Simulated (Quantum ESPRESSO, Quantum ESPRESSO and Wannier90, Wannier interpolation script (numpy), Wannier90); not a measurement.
# Os: Hall response under strain

How sensitive is the Hall response of Os to the lattice?

Calculated with Quantum ESPRESSO and Wannier90; PBE, plane waves, spinors with spin–orbit coupling; Wannier interpolation.

## (1) The starting structure

It takes space group P6_3/mmc (No. 194, hexagonal). The conventional cell has a = 2.734 Å, b = 2.734 Å, c = 4.320 Å, α = 90.00°, β = 90.00°, γ = 120.00°. Os has 12 Os at 2.68 to 2.73 Å nearest.

The cell is taken from the Crystallography Open Database. 

## (2) The state with spin–orbit coupling, Quantum ESPRESSO

Without spin–orbit coupling the spin Hall conductivity of a non-magnetic crystal vanishes, so the run uses two-component states. It also sets the energy scale for the windows of the Wannier step.

scf.in reads:

```
&control
  calculation = 'scf', prefix = 'w', outdir = './tmp', pseudo_dir = './pseudo'
/
&system
  ibrav = 0, nat = 2, ntyp = 1
  ecutwfc = 63
  occupations = 'smearing', smearing = 'fd', degauss = 0.003675
  nbnd = 55
  noncolin = .true., lspinorb = .true.
/
&electrons
  conv_thr = 1e-09, mixing_beta = 0.4, mixing_mode = 'plain', electron_maxstep = 100
/
CELL_PARAMETERS angstrom
 2.73410000 0.00000000 0.00000000
 -1.36705000 2.36780006 0.00000000
 0.00000000 0.00000000 4.31970000
ATOMIC_SPECIES
 Os 1.0 Os.upf
ATOMIC_POSITIONS crystal
 Os 0.33333333 0.66666667 0.25000000
 Os 0.66666667 0.33333333 0.75000000
K_POINTS automatic
 9 9 5 0 0 0
```

Launch:

```bash
$ OMP_NUM_THREADS=1 mpirun -n 4 pw.x -nk 4 -in scf.in > scf.out
```

Log:

```text
[excerpt: banner, timings and solver notes left out]
Program PWSCF v.7.5 starts
     bravais-lattice index     =            0
     lattice parameter (alat)  =       5.1667  a.u.
     unit-cell volume          =     188.7164 (a.u.)^3
     number of atoms/cell      =            2
     number of atomic types    =            1
     number of electrons       =        32.00
     number of Kohn-Sham states=           55
[...]
Called by electrons:
     Called by c_bands:
     Called by *egterg:
     Called by h_psi:
                                        0.00s GPU  (     308 calls)
     General routines
     Parallel routines
=------------------------------------------------------------------------------=
   JOB DONE.
=------------------------------------------------------------------------------=
=------------------------------------------------------------------------------=
   JOB DONE.
=------------------------------------------------------------------------------=
[key lines of the parts left out:]
!    total energy              =    -405.50168886 Ry
the Fermi energy is    26.4724 ev
convergence has been achieved in   8 iterations
```

Run time: 34 s. Hardware: 4 MPI ranks of Arm Neoverse V1, shared host; 2.3 min of CPU time.

This step gave:

```yaml
fermi_energy: 26.47 eV
```

The run, held to time reversal, converged; its Fermi energy lies at 26.47 eV on this program's zero.

## (3) Non-self-consistent run

This interface needs every point of a uniform mesh, without symmetry, and many empty states for the outer window.

nscf.in reads:

```
&control
  calculation = 'nscf', prefix = 'w', outdir = './tmp', pseudo_dir = './pseudo', verbosity = 'low'
/
&system
  ibrav = 0, nat = 2, ntyp = 1
  ecutwfc = 63
  occupations = 'smearing', smearing = 'fd', degauss = 0.003675
  nbnd = 90
  noncolin = .true., lspinorb = .true.
  nosym = .true., noinv = .true.
/
&electrons
  conv_thr = 1e-09, mixing_beta = 0.4, mixing_mode = 'plain', electron_maxstep = 100, diago_full_acc = .true.
/
CELL_PARAMETERS angstrom
 2.73410000 0.00000000 0.00000000
 -1.36705000 2.36780006 0.00000000
 0.00000000 0.00000000 4.31970000
ATOMIC_SPECIES
 Os 1.0 Os.upf
ATOMIC_POSITIONS crystal
 Os 0.33333333 0.66666667 0.25000000
 Os 0.66666667 0.33333333 0.75000000
K_POINTS crystal
108
 0.0000000000 0.0000000000 0.0000000000 0.00925926
 0.0000000000 0.0000000000 0.3333333333 0.00925926
 0.0000000000 0.0000000000 0.6666666667 0.00925926
 ... (the rest of the uniform mesh)
```

Launch:

```bash
$ OMP_NUM_THREADS=1 mpirun -n 4 pw.x -nk 4 -in nscf.in > nscf.out
```

Log:

```text
[excerpt: banner, timings and solver notes left out]
[banner, memory and clock lines left out]
     bravais-lattice index     =            0
     lattice parameter (alat)  =       5.1667  a.u.
     unit-cell volume          =     188.7164 (a.u.)^3
     number of atoms/cell      =            2
     number of atomic types    =            1
     number of electrons       =        32.00
     number of Kohn-Sham states=           90
     kinetic-energy cutoff     =      63.0000  Ry
     charge density cutoff     =     252.0000  Ry
[...]
Dense  grid:    12767 G-vectors     FFT dimensions: (  27,  27,  45)
     The potential is recalculated from file :
     ./tmp/w.save/charge-density
     Starting wfcs are   40 randomized atomic wfcs +   50 random wfcs
     Band Structure Calculation
     End of band structure calculation
     Number of k-points >= 100: set verbosity='high' to print the bands.
     the Fermi energy is    26.3813 ev
     (compare with:    26.4724 eV, computed in scf)
     XML data file, pseudopotentials, collected wavefunctions
                                        0.00s GPU  (     957 calls)
                                        0.00s GPU  (     957 calls)
```

Wall time 2.2 min (4 MPI ranks); 8.6 min of CPU time.

## (4) The interface to Wannier90

Overlaps between neighbouring points give spreads and the position operator; the spin matrices serve the spin current.

pw2wan.in reads:

```
&inputpp
  outdir = './tmp', prefix = 'w', seedname = 'w'
  write_mmn = .true., write_amn = .true., write_spn = .true., spn_formatted = .true.
/
```

Launch:

```bash
$ OMP_NUM_THREADS=1 mpirun -n 4 pw2wannier90.x -in pw2wan.in > pw2wannier90.out
```

Log:

```text
[excerpt: banner, timings and solver notes left out]
[banner, memory and clock lines left out]
     Reading nscf_save data
     ./tmp/w.save/
     IMPORTANT: XC functional enforced from input :
     Exchange-correlation= PBE
                           (   1   4   3   4   0   0   0)
     Any further DFT definition will be discarded
     Please, verify this is what you really want
     Reading collected, re-writing distributed wavefunctions
      Spin CASE ( non-collinear )
  Wannier mode is: standalone
  -----------------
  *** Reading nnkp
  -----------------
[...]
-0.000005    0.577353    0.394984  1  1  1    1.000000
[... cut ...]
  *** Compute  A projections
  Number of local k points =      108
  AMN calculated
  ---------------
  *** Compute  M
  ---------------
  Number of local k points =      108
  MMN calculated
  ------------------
  *** Compute  Spin
  ------------------
  Number of local k points =      108
  SPIN calculated
  *** Orbital terms are not computed
  *** SHC terms are not computed
  ----------------
  *** Write bands
  ----------------
  *** Plot info is not printed
  *** Parity info is not printed
  ------------
  *** Stop pp
  ------------
     Internal routines:
     Internal routines:
```

Run time: 34 s. Hardware: 4 MPI ranks; 2.3 min of CPU time.

## (5) Wannier90

The subspace is chosen for smoothness across the zone with the frozen states kept; with no localisation steps the functions are the projections of the trial orbitals on that subspace.

w.win reads:

```
num_wann = 36
num_bands = 74
exclude_bands = 1-16
dis_win_max = 70.27
dis_froz_max = 29.47
dis_num_iter = 40
dis_conv_tol = 1e-7
dis_mix_ratio = 0.8
num_iter = 0
conv_tol = 1e-6
conv_window = 4
num_print_cycles = 50
guiding_centres = true
spinors = true
spn_formatted = true
write_u_matrices = true
begin projections
f=0.333333,0.666667,0.250000:s;p;d
f=0.666667,0.333333,0.750000:s;p;d
end projections
begin unit_cell_cart
ang
 2.73410000 0.00000000 0.00000000
 -1.36705000 2.36780006 0.00000000
 0.00000000 0.00000000 4.31970000
end unit_cell_cart
begin atoms_frac
Os 0.33333333 0.66666667 0.25000000
Os 0.66666667 0.33333333 0.75000000
end atoms_frac
mp_grid = 6 6 3
begin kpoints
 0.0000000000 0.0000000000 0.0000000000
 0.0000000000 0.0000000000 0.3333333333
 0.0000000000 0.0000000000 0.6666666667
 ... (the rest of the uniform mesh)
end kpoints
```

Launch:

```bash
$ OMP_NUM_THREADS=1 mpirun -n 4 wannier90.x w > wannier90.out
```

Log:

```text
[excerpt: banners, tables of k-points and intermediate centres left out]
                                    SYSTEM
                                    ------
                              Lattice Vectors (Ang)
                    a_1     2.734100   0.000000   0.000000
                    a_2    -1.367050   2.367800   0.000000
                    a_3     0.000000   0.000000   4.319700
                   Unit Cell Volume:      27.96488  (Ang^3)
                        Reciprocal-Space Vectors (Ang^-1)
                    b_1     2.298082   1.326798  -0.000000
[...]
 All done: wannier90 exiting
```

Wannier90's subspace iteration was stopped at its cap, which is common practice; the check of the interpolation is the first test of the model.

This step gave:

```
gauge-invariant spread : 30.47 Å²
diagonal spread        : 0.03724 Å²
off-diagonal spread    : 21.71 Å²
total spread           : 52.22 Å²
```

Interpolated by postw90 (geninterp) along a path through the zone, the model misses the run's bands near the Fermi energy by 22 meV r.m.s. (223 meV at most).

## (6) Berry-phase sums

The spin Berry curvature peaks sharply where spin–orbit coupling splits states near the Fermi energy, so the sum is repeated on finer meshes, and a temperature smooths the occupation step.

A script takes Wannier90's subspace and gauge as they are, with no iterations of its own, and reads the exact spin matrices. Pairs of states closer than 0.02 eV are damped in the spin and orbital sums (the key broadening serves the optics alone). Meshes are rounded to multiples of the Wannier mesh, and the results are averaged over the point group, which imposes its zeros and equalities. The key l_leaves_out drops the listed p shells from the orbital operator. 

berry.in reads:

```
seed = w
model = wannier90
reduce_mesh = true
fermi_energy = 26.47242
temperature = 300
threads = 4
electrons = 16
meshes = 30 30 15  60 60 30  90 90 45
outer_window = 15.13 70.27
frozen_window = 15.13 29.47
l_leaves_out = 2 5  # p shells of the metals
broadening = 0.05
```

Launch:

```bash
$ python berry.py berry.in
```

Log:

```text
Wannier interpolation of Berry-phase quantities

 bands 74, functions 36, k-points 108 (6 6 3), neighbours 8
 states in the outer window: 68 to 72; frozen: 20 to 24
 subspace: Omega_I = 30.4694 A^2 [...]; least singular value of the projections 6.36e-02; [...]; share on the trial orbitals 0.9863
 total spread 52.2183 A^2
   n      centre (A)                     spread (A^2)
   1    0.0000    1.5785    1.0799     1.9930
   2    0.0000    1.5785    1.0799     1.9930
   3    0.0000    1.5785    1.0799     2.1737
   4    0.0000    1.5785    1.0799     2.1737
   5    0.0000    1.6107    1.0799     2.1708
   6    0.0000    1.6107    1.0799     2.1708
[...]
sums are averaged over 48 operations of the point group (24 with time reversal)
 Fermi level of the model for 16 electrons at 300 K: 26.3539 eV (-118 meV from the typed one)
 model ready after 7 s

 anomalous Hall conductivity at the Fermi level (S/cm)
   mesh            T = 0: yz          zx          xy    |  T: yz          zx          xy       seconds   points summed
   30   30   15          0.0         0.0         0.0  |         0.0         0.0         0.0      11.1     13500
   60   60   30          0.0         0.0         0.0  |         0.0         0.0         0.0       7.4      9072
   90   90   45          0.0         0.0         0.0  |         0.0         0.0         0.0      18.7     23328
 mesh 30 30 15: spin Hall z:xy x:yz y:zx     -62.3    -232.6    -110.9; orbital    3925.6    4538.5    4121.7; Nernst   0.000   0.000   0.000
 mesh 60 60 30: spin Hall z:xy x:yz y:zx     -55.0    -219.3     -99.0; orbital    3914.7    4528.5    4096.8; Nernst   0.000   0.000   0.000
 mesh 90 90 45: spin Hall z:xy x:yz y:zx     -63.3    -220.3    -116.6; orbital    3909.6    4529.5    4100.1; Nernst   0.000   0.000   0.000
 largest part removed by the averaging on the shifted mesh 30 30 15 (noise of model and mesh): ahc 0, shc 10, ohc 22

 at the Fermi level, T = 300 K: states below 15.999, density of states 1.211 /eV a cell
[...]
plasma energies xx yy zz (eV):    7.420    7.420    9.183
[...]
spin Hall conductivity ((hbar/e) S/cm); rows current, columns field
   x         0.0        0.0        0.0
             0.0        0.0     -220.3
             0.0      116.6        0.0
   y         0.0        0.0      220.3
             0.0        0.0        0.0
          -116.6        0.0        0.0
   z         0.0      -63.3        0.0
            63.3        0.0        0.0
             0.0        0.0        0.0
 orbital (atom-centred) Hall conductivity ((hbar/e) S/cm); rows current, columns field
   x         0.0        0.0        0.0
             0.0        0.0     4529.5
             0.0    -4100.1        0.0
   y         0.0        0.0    -4529.5
             0.0        0.0        0.0
          4100.1        0.0        0.0
   z         0.0     3909.6        0.0
         -3909.6        0.0        0.0
             0.0        0.0        0.0
[...]
done after 45 s
```

It took 45 s on 4 threads; peak memory 0.49 GiB; 2.8 min of CPU time.

Counting electrons on the dense mesh moves the Fermi energy by -118 meV from the typed one; the mesh and smearing of the self-consistent run and the miss of the model all enter. All sums of the script use the moved value.

The model follows the run's bands within 1.5 eV of the Fermi energy to 22 meV r.m.s. and 223 meV at worst, inside the 50 and 400 meV that were set as limits.

On the meshes from coarse to fine the spin Hall component z:xy at 300 K reads -62, -55 and -63 (hbar/e) S/cm. The last step changes it by about 13 %, so the sum is not converged.

T = 300 K, mesh [90, 90, 45]. The spin Hall conductivity by shift of the Fermi energy, zero at the neutral filling; values in (hbar/e) S/cm:

```csv
shift of the Fermi energy (eV),z:xy,x:yz,y:zx
-1.50,-271,-288,-347
-1.40,-200,-178,-305
-1.35,-135,-112,-277
-1.25,19.8,3.1,-224
-1.20,72.9,38.5,-184
-1.10,79.1,62.3,-43.8
-1.00,-21.6,63.8,52
-0.95,-86.2,30.5,50.9
-0.85,-206,-148,-61
-0.75,-279,-258,-140
-0.70,-298,-283,-160
-0.60,-306,-310,-167
-0.55,-300,-320,-164
-0.45,-279,-333,-162
-0.35,-242,-336,-155
-0.30,-221,-324,-149
-0.20,-171,-268,-143
-0.10,-115,-226,-128
-0.05,-91.3,-222,-129
0.00,-63.3,-220,-117
0.05,-35.6,-219,-115
0.10,-9.5,-217,-110
0.20,48.6,-209,-95.7
0.30,116,-163,-46.6
0.35,153,-119,-14.5
0.45,250,28,88.6
0.55,330,199,210
0.60,355,211,254
0.70,389,125,308
0.75,408,77.1,333
0.85,450,66.8,407
0.95,517,124,578
1.00,539,87.9,607
1.10,544,-40.3,566
1.20,465,-204,509
1.25,404,-243,517
1.35,324,-84.2,600
1.40,309,17.2,635
1.50,339,172,699
```

## (7) Self-consistent run, Quantum ESPRESSO

The cell is changed (volume strain -0.060, counted from the unstrained cell), and the chain is run anew.

The cell differs from the one that the last finished run ended in (a 2.734 → 2.678 Å, b 2.734 → 2.678 Å, c 4.320 → 4.232 Å).

Changes to scf.in since step 2:

```diff
@@ -14,5 +14,5 @@
 CELL_PARAMETERS angstrom
- 2.73410000 0.00000000 0.00000000
- -1.36705000 2.36780006 0.00000000
- 0.00000000 0.00000000 4.31970000
+ 2.67828638 0.00000000 0.00000000
+ -1.33914319 2.31946404 0.00000000
+ 0.00000000 0.00000000 4.23151811
 ATOMIC_SPECIES
```

Launch:

```bash
$ OMP_NUM_THREADS=1 mpirun -n 4 pw.x -nk 4 -in scf.in > scf.out
```

Log:

```text
[excerpt: banner, timings and solver notes left out]
[banner, memory and clock lines left out]
     bravais-lattice index     =            0
     lattice parameter (alat)  =       5.0612  a.u.
     unit-cell volume          =     177.3934 (a.u.)^3
     number of atoms/cell      =            2
     number of atomic types    =            1
     number of electrons       =        32.00
     number of Kohn-Sham states=           55
[...]
The total energy is F=E-TS. E is the sum of the following terms:
     one-electron contribution =     -33.57162717 Ry
     hartree contribution      =      42.72545228 Ry
     xc contribution           =     -83.10915108 Ry
     ewald contribution        =    -331.52742584 Ry
     convergence has been achieved in   8 iterations
     XML data file, charge density, pseudopotentials, collected wavefunctions
                                        0.00s GPU  (     312 calls)
                                        0.00s GPU  (     312 calls)
[key lines of the parts left out:]
!    total energy              =    -405.48349195 Ry
the Fermi energy is    28.4979 ev
```

It took 27 s on 4 MPI ranks.

Read from the output:

| Property | Result |
| --- | --- |
| Fermi energy | 28.50 eV |

The run, held to time reversal, converged; its Fermi energy lies at 28.50 eV on this program's zero.

## (8) Wannier90

Wannier90 is run for this member, with no localisation steps.

Changes to w.win since step 5:

```diff
@@ -3,4 +3,4 @@
 exclude_bands = 1-16
-dis_win_max = 70.27
-dis_froz_max = 29.47
+dis_win_max = 73.56
+dis_froz_max = 31.5
 dis_num_iter = 40
@@ -22,5 +22,5 @@
 ang
- 2.73410000 0.00000000 0.00000000
- -1.36705000 2.36780006 0.00000000
- 0.00000000 0.00000000 4.31970000
+ 2.67828638 0.00000000 0.00000000
+ -1.33914319 2.31946404 0.00000000
+ 0.00000000 0.00000000 4.23151811
 end unit_cell_cart
```

Launch:

```bash
$ OMP_NUM_THREADS=1 mpirun -n 4 wannier90.x w > wannier90.out
```

Log:

```text
[excerpt: banners, tables of k-points and intermediate centres left out]
                                    SYSTEM
                                    ------
                              Lattice Vectors (Ang)
                    a_1     2.678286   0.000000   0.000000
                    a_2    -1.339143   2.319464   0.000000
                    a_3     0.000000   0.000000   4.231518
                   Unit Cell Volume:      26.28699  (Ang^3)
                        Reciprocal-Space Vectors (Ang^-1)
                    b_1     2.345972   1.354448  -0.000000
[...]
 All done: wannier90 exiting
```

Wannier90's subspace iteration was stopped at its cap, which is common practice; the check of the interpolation is the first test of the model.

Read from the output:

* gauge-invariant spread: 30.44 Å²
* diagonal spread: 0.05073 Å²
* off-diagonal spread: 21.71 Å²
* total spread: 52.21 Å²

Interpolated by postw90 (geninterp) along a path through the zone, the model misses the run's bands near the Fermi energy by 32 meV r.m.s. (290 meV at most).

(Part 1 of 2 ends here.)

[Logs and program files are shortened in this print: banners, set-up blocks, solver, clock and traceback lines can be left out without a mark of their own.]

[Logs are printed without paths, hosts, clocks, repeated set-up lines and the standing remarks that a program may print on its own settings, such as how far it seeks lower states.]

[Hosts, paths, dates, database ids (printed as entryN), source tags and the programs' standing remarks are cut or masked in the printed files.]

[Where a cell is said to come from a database of computed structures, the database is the Materials Project.]

[Lattice constants of own cells that a recipe calls measured were typed without a cited source.]
